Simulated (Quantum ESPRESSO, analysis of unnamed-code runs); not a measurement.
# Cost and accuracy of the relaxation energy of charge 0 of V_O in MgO (Fm-3m) (Quantum ESPRESSO)

Aim: to see which settings move the relaxation energy of charge 0 of V_O in MgO (Fm-3m) at charge +1/0, by how much and at what price.

Plane-wave DFT in Quantum ESPRESSO 7.5 at the zone centre of each supercell, on GBRV ultrasoft potentials unless a row says otherwise, each set-up with its own host cell. Two charge states are relaxed and solved on the line between their minima. Times come from shared hosts of several kinds and count the points of the line alone, without the relaxations, which can cost more. These are calculated values, not measurements.

The structures are local minima reached from one kind of start; other sites or distortions can lie lower, and none is compared here.

## 1. Size of the cell

Images of the defect overlap, and the zone centre samples the host's bands coarsely; both fade as cells grow, though unevenly, since the sampling depends on the cell's shape. All at PBEsol, 45 Ry.

| host atoms (repeat) | ΔQ (amu½ Å) | relaxation, +1 (eV) | relaxation, 0 (eV) | wall time × threads | note |
| --- | --- | --- | --- | --- | --- |
| 32 (7.3 Å) | 0.85 | 0.304 | 0.257 | 2.9 min × 4, 10 points |  |
| 54 (8.9 Å) | 1.08 | 0.482 | 0.414 | 8.3 min × 4, 10 points |  |

Between 32 and 54 atoms the relaxation energy of charge 0 moves by 0.158 eV; two cells can't show whether it has settled.

## 2. Plane-wave cutoff

Host cell and all else are run anew at each cutoff; differences of energies settle sooner than total energies. 54 host atoms, PBEsol.

| cutoff (Ry), host volume an atom (Å³) | ΔQ (amu½ Å) | relaxation, +1 (eV) | relaxation, 0 (eV) | wall time × threads | note |
| --- | --- | --- | --- | --- | --- |
| 25 (7.77) | 1.02 | 0.566 | 0.552 | 2.3 min × 4, 8 points |  |
| 31 (8.87) | 1.06 | 0.514 | 0.466 | 4.8 min × 4, 10 points |  |
| 38 (9.35) | 1.08 | 0.483 | 0.416 | 6.9 min × 4, 10 points |  |
| 45 (9.36) | 1.08 | 0.482 | 0.414 | 8.3 min × 4, 10 points |  |
| 58 (9.36) | 1.08 | 0.482 | 0.414 | 9.9 min × 4, 10 points |  |

Against the cutoff it is within about 0.02 eV of the last value from 38 Ry on. The lowest cutoff compared, 25 Ry, is off by 0.137 eV. Its host cell is 17 % smaller than at the highest, so the spread mixes the basis error with a changed crystal.

## 3. Functional

Each functional has its own host cell and relaxed structures. 54 host atoms.

| functional | ΔQ (amu½ Å) | relaxation, +1 (eV) | relaxation, 0 (eV) | wall time × threads | note |
| --- | --- | --- | --- | --- | --- |
| PBE | 1.09 | 0.476 | 0.403 | 7.6 min × 4, 10 points |  |
| PBEsol | 1.08 | 0.482 | 0.414 | 8.3 min × 4, 10 points |  |
| LDA | 1.08 | 0.510 | 0.453 | 6.7 min × 4, 8 points |  |

The functionals span 0.049 eV, from PBE (0.403) to LDA (0.453).

## 4. Results

```
spread over the cutoffs       : 0.137 eV
spread over these functionals : 0.049 eV
```

What this shows: Among the rows shown, the relaxation energy of charge 0 spans, largest first: the cell (size and shape) (0.158 eV), the cutoff (0.137 eV) and the local or semilocal functional (0.049 eV). Each range rests on a few rows, one of which can set it, so near ranges are not ranked by this. Relaxation energies come from uncorrected cell energies, and each relaxation had one start from small random displacements, which can miss a deeper distorted minimum. Where a charge stands at the other's structure its level can lie close to the next one and leak into it, which shifts the energy of that end.

Wall times in the study that this comes from, which may hold more runs than are used here (Quantum ESPRESSO's pw.x), on shared hosts:

| run | level | formula | atoms | charge | k-mesh | cutoff | hardware | runs | wall time |
| --- | --- | --- | --- | --- | --- | --- | --- | --- | --- |
| cell relaxation | PBEsol | MgO | 2 | 0 | 8×8×8 | 340.1 eV to 789.1 eV | 4 MPI ranks of Arm Neoverse V2 | 2 | 3.3 to 7.4 s each |
| relaxation of atoms | PBEsol, spin-polarised | Mg27O26 | 53 | +1 | – | 340.1 eV to 789.1 eV | 4 MPI ranks of Arm Neoverse V2 | 2 | 2.2 to 10 min each |
| relaxation of atoms | PBEsol | Mg27O26 | 53 | 0 | – | 340.1 eV to 789.1 eV | 4 MPI ranks of Arm Neoverse V2 | 2 | 66 s to 4.4 min each |
| SCF | PBEsol, spin-polarised | Mg27O26 | 53 | +1 | – | 340.1 eV to 789.1 eV | 4 MPI ranks of Arm Neoverse V2 | 9 | 18 s to 1.8 min each |
| SCF | PBEsol | Mg27O26 | 53 | 0 | – | 340.1 eV to 789.1 eV | 4 MPI ranks of Arm Neoverse V2 | 9 | 8.8 to 42 s each |
| cell relaxation | PBEsol | MgO | 2 | 0 | 8×8×8 | 421.8 eV to 612.3 eV | 4 MPI ranks of Arm Neoverse V1 | 4 | 3.9 to 6 s each |
| relaxation of atoms | PBEsol, spin-polarised | Mg16O15; Mg27O26 | 31 to 53 | +1 | – | 421.8 eV to 612.3 eV | 4 MPI ranks of Arm Neoverse V1 | 4 | 2.3 to 8.3 min each |
| relaxation of atoms | PBEsol | Mg16O15; Mg27O26 | 31 to 53 | 0 | – | 421.8 eV to 612.3 eV | 4 MPI ranks of Arm Neoverse V1 | 4 | 73 s to 3.6 min each |
| SCF | PBEsol, spin-polarised | Mg16O15; Mg27O26 | 31 to 53 | +1 | – | 421.8 eV to 612.3 eV | 4 MPI ranks of Arm Neoverse V1 | 20 | 20 to 86 s each |
| SCF | PBEsol | Mg16O15; Mg27O26 | 31 to 53 | 0 | – | 421.8 eV to 612.3 eV | 4 MPI ranks of Arm Neoverse V1 | 20 | 11 to 34 s each |
| cell relaxation | PBE | MgO | 2 | 0 | 8×8×8 | 612.3 eV | 4 MPI ranks of Intel Xeon at 2.60GHz (Ice Lake) | 1 | 7 s |
| relaxation of atoms | PBE, spin-polarised | Mg27O26 | 53 | +1 | – | 612.3 eV | 4 MPI ranks of Intel Xeon at 2.60GHz (Ice Lake) | 1 | 7.1 min |
| relaxation of atoms | PBE | Mg27O26 | 53 | 0 | – | 612.3 eV | 4 MPI ranks of Intel Xeon at 2.60GHz (Ice Lake) | 1 | 3.9 min |
| SCF | PBE, spin-polarised | Mg27O26 | 53 | +1 | – | 612.3 eV | 4 MPI ranks of Intel Xeon at 2.60GHz (Ice Lake) | 5 | 51 to 84 s each |
| SCF | PBE | Mg27O26 | 53 | 0 | – | 612.3 eV | 4 MPI ranks of Intel Xeon at 2.60GHz (Ice Lake) | 5 | 26 to 31 s each |
| cell relaxation | LDA | MgO | 2 | 0 | 8×8×8 | 612.3 eV | 4 MPI ranks of Arm Neoverse V1 | 1 | 5.9 s |
| relaxation of atoms | LDA, spin-polarised | Mg27O26 | 53 | +1 | – | 612.3 eV | 4 MPI ranks of Arm Neoverse V1 | 1 | 7.7 min |
| relaxation of atoms | LDA | Mg27O26 | 53 | 0 | – | 612.3 eV | 4 MPI ranks of Arm Neoverse V1 | 1 | 3.2 min |
| SCF | LDA, spin-polarised | Mg27O26 | 53 | +1 | – | 612.3 eV | 4 MPI ranks of Arm Neoverse V1 | 4 | 56 to 83 s each |
| SCF | LDA | Mg27O26 | 53 | 0 | – | 612.3 eV | 4 MPI ranks of Arm Neoverse V1 | 4 | 26 to 32 s each |

[Logs are printed without paths, hosts, clocks, repeated set-up lines and the standing remarks that a program may print on its own settings, such as how far it seeks lower states.]

[Hosts, paths, dates, database ids (printed as entryN), source tags and the programs' standing remarks are cut or masked in the printed files.]
